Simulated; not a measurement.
# Where V_C-H puts its levels in the gap of C (Fd-3m)

Wanted: the transition levels of a complex in C (Fd-3m), from a cell of 128 host atoms with 1 C taken out and 1 H put in.

Calculated with an electronic-structure code; place-levels on PBEsol runs: charge-transition levels and formation energies with image-charge correction and potential alignment at the atomic sites; PAW set soft_1.

The experiments to compare with:

For C, diamond (bulk crystal), “Enhanced Electron Emission Performance and Air‐Surface Stability in ScO‐Terminated Diamond for Thermionic Energy Converters” (2024, pmc:11600692) quotes earlier work: band gap (experimental band gap used as input) 5.47 eV [Literature experimental gap used as input, no source or temperature given; indirect gap …].

### 1. Set-up

The cell holds 128 atoms: 127 C and 1 H. Cell: a = 10.052 Å, b = 10.052 Å, c = 10.052 Å, α = 60.0°, β = 60.0°, γ = 60.0°. It derives from C (space group Fd-3m). Nearest the centre at fractional (0.500, 0.500, 0.500): H128 at 0.44 Å, C85 at 1.54 Å, C54 at 1.54 Å, C84 at 1.54 Å, C78 at 1.54 Å, C53 at 2.51 Å, C55 at 2.51 Å, C83 at 2.51 Å.

Screening for the image-charge correction: ε∞ = 5.87, ε0 = 5.87, from a response run on this crystal (DFPT, PBEsol) at that run's own cell.

The cell's shortest repeat is 10.1 Å.

### 2. Charge states

Levels follow from differences of total energies between charge states, each relaxed by itself.

Random displacements of about 0.05 Å break the site symmetry at the start, so that the relaxation can reach a distorted minimum if there is one. Forces are taken at one point at (¼, ¼, ¼). The cell holds 1 electron more than the neutral one, with a uniform background that keeps it neutral on the whole.

The sampling was tested on the host first: at the k-points planned (1x1x1 shifted 0.25 0.25 0.25) its energy lies 0.034 eV an atom from the dense-mesh value, so the final energies take a denser sampling.

One of the inputs; charge, spin and start change from state to state.

File qm1.relax/input.yaml:

```yaml
crystal:
  lattice:
    - [0.0, 7.10752372, 7.10752372]
    - [7.10752372, 0.0, 7.10752372]
    - [7.10752372, 7.10752372, 0.0]
  atoms:
    - { symbol: C, position: [0.0, 0.0, 0.0] }
    - { symbol: C, position: [0.0625, 0.0625, 0.0625] }
[... 50 atom lines left out ...]
    - { symbol: C, position: [0.25, 0.5, 0.5] }
    - { symbol: C, position: [0.3125, 0.5625, 0.5625] }
    - { symbol: C, position: [0.25, 0.5, 0.75] }
    - { symbol: C, position: [0.3125, 0.5625, 0.8125] }
[... 4 atom lines left out ...]
    - { symbol: C, position: [0.25, 0.75, 0.5] }
[... 15 atom lines left out ...]
    - { symbol: C, position: [0.5, 0.25, 0.5] }
    - { symbol: C, position: [0.5625, 0.3125, 0.5625] }
    - { symbol: C, position: [0.5, 0.25, 0.75] }
    - { symbol: C, position: [0.5625, 0.3125, 0.8125] }
[... 2 atom lines left out ...]
    - { symbol: C, position: [0.5, 0.5, 0.25] }
    - { symbol: C, position: [0.5625, 0.5625, 0.3125] }
    - { symbol: C, position: [0.5625, 0.5625, 0.5625] }
    - { symbol: C, position: [0.5, 0.5, 0.75] }
[... 3 atom lines left out ...]
    - { symbol: C, position: [0.5, 0.75, 0.25] }
    - { symbol: C, position: [0.5625, 0.8125, 0.3125] }
    - { symbol: C, position: [0.5, 0.75, 0.5] }
[... 15 atom lines left out ...]
    - { symbol: C, position: [0.75, 0.25, 0.5] }
[... 5 atom lines left out ...]
    - { symbol: C, position: [0.75, 0.5, 0.25] }
[... 1 atom line left out ...]
    - { symbol: C, position: [0.75, 0.5, 0.5] }
[... 11 atom lines left out ...]
    - { symbol: H, position: [0.446296, 0.517901, 0.517901] }
  host:
    repeats: [4, 4, 4]
    atoms:
      - { symbol: C, position: [0.0, 0.0, 0.0] }
      - { symbol: C, position: [0.25, 0.25, 0.25] }
total_charge: -1
basis:
  ecutwfc: 420
  xc_grid: 2
hamiltonian:
  xc: pbesol
  pseudopotentials: { kind: paw, paw: { folder: soft_1 }, xc_functional: pbe }
kpoints:
  mp_grid: { grid: [1, 1, 1], shift: [0.25, 0.25, 0.25] }
scf:
  occupations: { method: fixed }
  max_iter: 80
output:
  forces: true
  charged_corrections:
    epsilon: 5.87
    static_epsilon: 5.87
    defect_position: [0.5, 0.5, 0.5]
relax:
  f_tol: 0.02
  max_steps: 80
  random_displacement: { amplitude: 0.05, seed: 9200 }
checkpoint:
  write: "../qm1.relax.run"
  compress: false
  write_wavefunctions: true
  write_every: 100000
```

Run with:

```sh
$ dft run input.yaml --threads 4 --pin off --max-ram 15073MiB --backend cpu --events-out ev --progress --plain --runs-dir out
```

The relaxed structure is kept and the sampling changed to a 2×2×2 shifted mesh.

The run of this state that the levels use, under PBEsol:

File qm1.point/input.yaml:

```yaml
crystal:
  checkpoint: "../qm1.relax.run"
  host: checkpoint
total_charge: -1
basis:
  ecutwfc: 420
  xc_grid: 2
hamiltonian:
  xc: pbesol
  pseudopotentials: { kind: paw, paw: { folder: soft_1 }, xc_functional: pbe }
kpoints:
  mp_grid: { grid: [2, 2, 2], shift: [0.5, 0.5, 0.5] }
scf:
  occupations: { method: fermi_dirac, width: 0.01 }
  max_iter: 80
output:
  forces: true
  eigenvalues: true
  charged_corrections:
    epsilon: 5.87
    static_epsilon: 5.87
    defect_position: [0.5, 0.5, 0.5]
  eigenstates: { localisation: true }
  populations: true
  band_densities: [{ bands: [v1, v1] }, { bands: [c1, c1] }]
  write_density: true
  write_potential: true
  volumetric_format: npy
  elf: true
checkpoint:
  read: "../qm1.relax.run"
  write: "../qm1.point.run"
  compress: false
  write_wavefunctions: false
  write_every: 100000
```

Relaxations under PBEsol at one point at (¼, ¼, ¼); times on 4 threads of Arm Neoverse V2, shared host:

```
charge  moment (μB)  occupations    outcome  steps  largest displacement against the far atoms (Å)     time
    −1            0        fixed  converged      8                                            0.17  2.2 min
    −1            2        fixed  converged      7                                            0.14  2.5 min
     0            1        fixed  converged      8                                            0.16  4.3 min
    +1            0        fixed  converged      7                                            0.17     80 s
    +1            2        fixed  converged      9                                            0.18  4.6 min
```

Single points under PBEsol at a 2×2×2 shifted mesh; times on 4 threads of Arm Neoverse V2, shared host:

```
charge  moment (μB)  occupations    outcome     time
    −1            0  fermi-dirac  converged     95 s
    −1            2  fermi-dirac  converged    3 min
     0            1  fermi-dirac  converged  4.2 min
    +1            0  fermi-dirac  converged     97 s
    +1            2  fermi-dirac  converged  3.8 min
```

Distances (Å) from the ideal centre to the nearest atoms after relaxation with PBEsol:

```
charge  moment (μB)      1.      2.      3.      4.      5.      6.
    −1            0  H 0.57  C 1.62  C 1.65  C 1.66  C 1.68  C 2.47
    −1            2  H 0.58  C 1.65  C 1.65  C 1.66  C 1.66  C 2.49
     0            1  H 0.60  C 1.66  C 1.67  C 1.67  C 1.69  C 2.47
    +1            0  H 0.61  C 1.67  C 1.69  C 1.70  C 1.70  C 2.48
    +1            2  H 0.51  C 1.64  C 1.70  C 1.71  C 1.72  C 2.48
```

### 3. Levels against the band edges, PBEsol

A charged cell interacts with its images and the background, and its potential has another zero than the host's. place-levels removes the first by a point-charge model, screened by the static dielectric constant since the ions have relaxed around the charge, and the second by comparing potentials at atoms far from the defect.

The host is a run of the defect-free crystal in the same cutoffs, grids and k-points, so that basis and sampling errors cancel in part in the differences. The host is run in a cell of 2 atoms on a matching mesh. Its band edges are searched through the zone by a band path, so the gap is smaller than, or equal to, that on the mesh. Chemical potentials are energies per atom of C (diamond) and H (H2 molecule), run with the same functional and cutoff. Carbon is taken as diamond, which semilocal functionals can put about 0.1 eV an atom over graphite.

File levels.point.yaml:

```yaml
host:
  run: host.point.run
states: [qm1.point.run, qm1_M2.point.run, q0_M1.point.run, qp1.point.run, qp1_M2.point.run]
geometry_from:
  qm1.point.run: qm1.relax.run
  qm1_M2.point.run: qm1_M2.relax.run
  q0_M1.point.run: q0_M1.relax.run
  qp1.point.run: qp1.relax.run
  qp1_M2.point.run: qp1_M2.relax.run
  host.point.run: host.relax.run
chemical_potentials:
  C:
    energy: -246.668769
    dataset: "<sha256 of the dataset>"
  H:
    energy: -15.609228
    dataset: "<sha256 of the dataset>"
epsilon: 5.87
static_epsilon: 5.87
vertical:
  - { from: qm1.point.run, to: qm1.point_neutral.run }
  - { from: qm1_M2.point.run, to: qm1_M2.point_neutral.run }
  - { from: qp1.point.run, to: qp1.point_neutral.run }
  - { from: qp1_M2.point.run, to: qp1_M2.point_neutral.run }
```

Run with:

```sh
$ dft place-levels levels.point.yaml -- --threads 4 --pin off --max-ram 15073MiB
```

Numbers of over 12 decimals in the logs are rounded to 6 here.

What it wrote:

```text
[... repeated set-up lines and file paths are left out, and long positions are rounded to six places ...]
(+1/0) 0.534 eV above the valence edge, 3.486 eV under the conduction edge
(0/-1) 1.723 eV above the valence edge, 2.297 eV under the conduction edge
formation energy of charge +1: +5.111 eV with the Fermi level at the valence edge
formation energy of charge 0: +5.645 eV with the Fermi level at the valence edge
formation energy of charge -1: +7.367 eV with the Fermi level at the valence edge
vertical -1 to 0: no energy, since no alignment is typed
  the change from vertical[0].from (qm1.point.run) to vertical[0].to (qm1.point_neutral.run): by its potential at epsilon 5.87 it stands at 0.558 0.516 0.507, with an rms radius of about 2.0 Å (0.7 1.2 1.4 Å across the planes of the cell's vectors); [...]
vertical -1 to 0: no energy, since no alignment is typed
  the change from vertical[1].from (qm1_M2.point.run) to vertical[1].to (qm1_M2.point_neutral.run): by its potential at epsilon 5.87 it stands at 0.566 0.520 0.484, with an rms radius of about 2.2 Å (0.7 1.3 1.6 Å across the planes of the cell's vectors); [...]
vertical +1 to 0: no energy, since no alignment is typed
  the change from vertical[2].from (qp1.point.run) to vertical[2].to (qp1.point_neutral.run): by its potential at epsilon 5.87 it stands at 0.575 0.530 0.506, with an rms radius of about 2.5 Å (1.0 1.5 1.7 Å across the planes of the cell's vectors); [...]
vertical +1 to 0: no energy, since no alignment is typed
  the change from vertical[3].from (qp1_M2.point.run) to vertical[3].to (qp1_M2.point_neutral.run): by its potential at epsilon 5.87 it stands at 0.552 0.512 0.537, with an rms radius of about 2.6 Å (1.5 1.6 1.4 Å across the planes of the cell's vectors); [...]
  edges by pbesol, gap 4.020 eV; the host is sampled to repeats of 20.10 Å
  the defect's cells are sampled to repeats of 20.10 Å, like sampling
  charge +1: -31350.9658 eV with its correction of +0.166 eV, at epsilon 5.87, aligned at sites: -0.2296 eV, mean over 41 atomic sites at or beyond 5.03 Å from the defect at [0.5000, 0.5000, 0.5000], with +0.000000 for the charge's moments and without [...]
  charge 0: +0.000 eV for its dipole among its images, +0.000 omitted
  charge -1: -31321.6414 eV with its correction of +0.506 eV, at epsilon 5.87, aligned at sites: -0.1102 eV, mean over 41 atomic sites at or beyond 5.03 Å from the defect at [0.5000, 0.5000, 0.5000], with +0.000000 for the charge's moments and without [...]
  charge +1: states[4] (qp1_M2.point.run) stands 0.571 eV higher, with a moment of 2.00 μB against 0.00
  charge -1: states[0] (qm1.point.run) stands 0.354 eV higher, with a moment of 0.00 μB against 2.00
  of states[3] (qp1.point.run): it parts from the run at its places by a charge that spreads by about 1.7 Å along one vector (1.4 Å or more is wide), by its potential at epsilon 5.87, taken for that of held ions (one typed too small widens it), where the cell [...]
  of states[1] (qm1_M2.point.run): it parts from the run at its places by a charge that spreads by about 1.6 Å along one vector (1.4 Å or more is wide), by its potential at epsilon 5.87, taken for that of held ions (one typed too small widens it), where the [...]
  of states[4] (qp1_M2.point.run): it parts from the run at its places by a charge that spreads by about 1.6 Å along one vector (1.4 Å or more is wide), by its potential at epsilon 5.87, taken for that of held ions (one typed too small widens it), where the [...]
  of vertical[1].from (qm1_M2.point.run): it parts from the run at its places by a charge that spreads by about 1.6 Å along one vector (1.4 Å or more is wide), by its potential at epsilon 5.87, taken for that of held ions (one typed too small widens it), [...]
  of vertical[1].to (qm1_M2.point_neutral.run): it set out from the moments of a save, which an earlier run chose (saved_moments_taken); seeded_moment_not_kept; stability_check_not_made
  of vertical[2].from (qp1.point.run): it parts from the run at its places by a charge that spreads by about 1.7 Å along one vector (1.4 Å or more is wide), by its potential at epsilon 5.87, taken for that of held ions (one typed too small widens it), where [...]
  of vertical[3].from (qp1_M2.point.run): its moments are held at its close (magnetization.spin_locking), by a field of 0.241 eV a Bohr magneton, and its energy and levels are of the state that this holds: a run that lets them go can end lower; [...]
  of vertical[3].to (qp1_M2.point_neutral.run): it set out from the moments of a save, which an earlier run chose (saved_moments_taken)
```

Wall time 0.79 s (4 threads of Arm Neoverse V2, shared host).

Levels between the charges placed, in eV above the valence top:

```
        gap (eV)  (+1/0)  (0/−1)
PBEsol      4.02    0.53    1.72
```

Corrections by state:

```
charge  moment (μB)  image terms and alignment (eV)  band filling (eV)  ε used  over the lowest of its charge, as the program ranks them, band filling apart (eV)
    +1          0.0                           0.166                  -    5.87                                                                              0.000
     0          1.0                           0.000                  -       -                                                                              0.000
    −1          2.0                           0.506                  -    5.87                                                                              0.000
    +1          2.0                           0.170                  -    5.87                                                                              0.571
    −1          0.0                           0.510                  -    5.87                                                                              0.354
```

The charged structures listed were also run neutral, and place-levels reads from each pair, by the potential or the spins, how wide the charge is by which they differ; that can be the carrier of either run.

```
charge  rms radius (Å)  spread where it is widest against the cell (Å)  wide from (Å)  reading
    +1             2.5                                            1.71           1.42     wide
    −1             2.2                                            1.57           1.42     wide
```

The neutral runs of these pairs need not share the spin of the lowest neutral state, and very wide values only mean spread over the cell.

From the program's caveats on the states, each cut to its opening words:

- charge +1: it parts from the run at its places by a charge that spreads by about 1.7 Å along one vector (1.4 Å or more is wide), by its potential at epsilon 5.87, taken [...]
- charge −1 (2 μB), +1 (2 μB): it parts from the run at its places by a charge that spreads by about 1.6 Å along one vector (1.4 Å or more is wide), by its potential at epsilon 5.87, taken [...]
- charge +1 (2 μB): its moments are held at its close (magnetization.spin_locking), by a field of 0.241 eV a Bohr magneton, and its energy and levels are of the state that this [...]

Chemical potentials of the elements' reference phases, run alike. Formation energies (elemental references), with the Fermi level at the valence top and at the conduction bottom (gap 4.02 eV):

```
charge  at valence top (eV)  at conduction bottom (eV)  correction included (eV)
    +1                 5.11                       9.13                      0.17
     0                 5.64                       5.64                      0.00
    −1                 7.37                       3.35                      0.51
```

Fermi level (eV), lowest formation energy (eV) and a bar from the least value:
```
     0.00       5.11 #######################
     0.37       5.48 ############################
     0.73       5.64 ##############################
     1.10       5.64 ##############################
     1.46       5.64 ##############################
     1.83       5.54 #############################
     2.19       5.17 ########################
     2.56       4.81 ###################
     2.92       4.44 ##############
     3.29       4.08 ##########
     3.65       3.71 #####
     4.02       3.35
```

### 4. The same at the relaxations' own k-points

The relaxations' own energies give the levels at their sampling, for comparison.

File levels.relax_mesh.yaml:

```yaml
host:
  run: host.relax.run
states: [qm1.relax.run, qm1_M2.relax.run, q0_M1.relax.run, qp1.relax.run, qp1_M2.relax.run]
chemical_potentials:
  C:
    energy: -246.668769
    dataset: "<sha256 of the dataset>"
  H:
    energy: -15.609228
    dataset: "<sha256 of the dataset>"
```

Run with:

```sh
$ dft place-levels levels.relax_mesh.yaml -- --threads 4 --pin off --max-ram 15073MiB
```

What it wrote:

```text
(+1/0) 0.612 eV above the valence edge, 3.399 eV under the conduction edge
(0/-1) 1.880 eV above the valence edge, 2.131 eV under the conduction edge
formation energy of charge +1: +4.673 eV with the Fermi level at the valence edge
formation energy of charge 0: +5.285 eV with the Fermi level at the valence edge
formation energy of charge -1: +7.165 eV with the Fermi level at the valence edge
  edges by pbesol, gap 4.011 eV; the host is sampled to repeats of 10.05 Å
[... the lines on each state left out ...]
```

Run time: 0.22 s. Hardware: 4 threads.

Levels between neighbouring charges, in eV above the valence top:

```
                        gap (eV)  (+1/0)  (0/−1)
one point at (¼, ¼, ¼)      4.01    0.61    1.88
  a 2×2×2 shifted mesh      4.02    0.53    1.72
```

Going from one point at (¼, ¼, ¼) to a 2×2×2 shifted mesh moves the levels that carry no band-filling term by up to 0.16 eV and formation energies against the elements by up to 0.44 eV.

### 5. Outcome

```
gap of the host                                                             : 4.02 eV (PBEsol)
level (plus 1/0)                                                            : 0.53 eV above the valence top
level (0/minus 1)                                                           : 1.72 eV above the valence top
lowest of the charges placed, just above the valence top (0.02 eV)          : +1
lowest of the charges placed, just below the conduction bottom (0.02 eV)    : −1
lowest formation energy at mid-gap of the charges run, elemental references : 5.36 eV
```

**Reading.** Of the charges placed (−1, 0 and +1), the lowest changes at 0.53 eV (+1/0) and 1.72 eV (0/−1) above the valence top, in a gap of 4.02 eV. Charges above +1 and below −1 were not placed, so these runs say nothing of levels that involve them. States placed: +1 at 0 μB and 2 μB; 0 at 1 μB; −1 at 2 μB and 0 μB. Other spin states or structures, where not listed, weren't placed. H is taken at its element; compounds, which aren't counted here, bound the chemical potentials and would shift these formation energies. Going from one point at (¼, ¼, ¼) to a 2×2×2 shifted mesh moves the levels that carry no band-filling term by up to 0.16 eV and formation energies against the elements by up to 0.44 eV. Keep in mind: PBEsol makes the gap too small and tends to spread out bound carriers; force components of up to 0.65 eV/Å remain in a run at the final settings.

Computed beside measured:

| quantity | measured | PBEsol |
| --- | --- | --- |
| band gap (least gap of the host) (eV) | 5.47 | 4.02 (-1.45 eV) |

Measured values from pmc:11600692 (2024).

Verdict: The band gap is off by -1.45 eV: a clear miss. Local and semilocal functionals usually give gaps below the measured ones. Zero-point and thermal motion shift the measured gap.

[Logs are printed without paths, hosts, clocks, repeated set-up lines and the standing remarks that a program may print on its own settings, such as how far it seeks lower states.]

[Hosts, paths, dates, database ids (printed as entryN), source tags and the programs' standing remarks are cut or masked in the printed files.]

[Where a table of states has a column of steps, it counts the stored structures, which are thinned; the runs took as many ionic steps or more.]

[A defect's name tells the site on which it was built; relaxed atoms can leave that site.]

[For some hosts the program warned that the k-mesh of the response run may be too coarse for force constants and the static dielectric constant; such warnings are not shown here.]
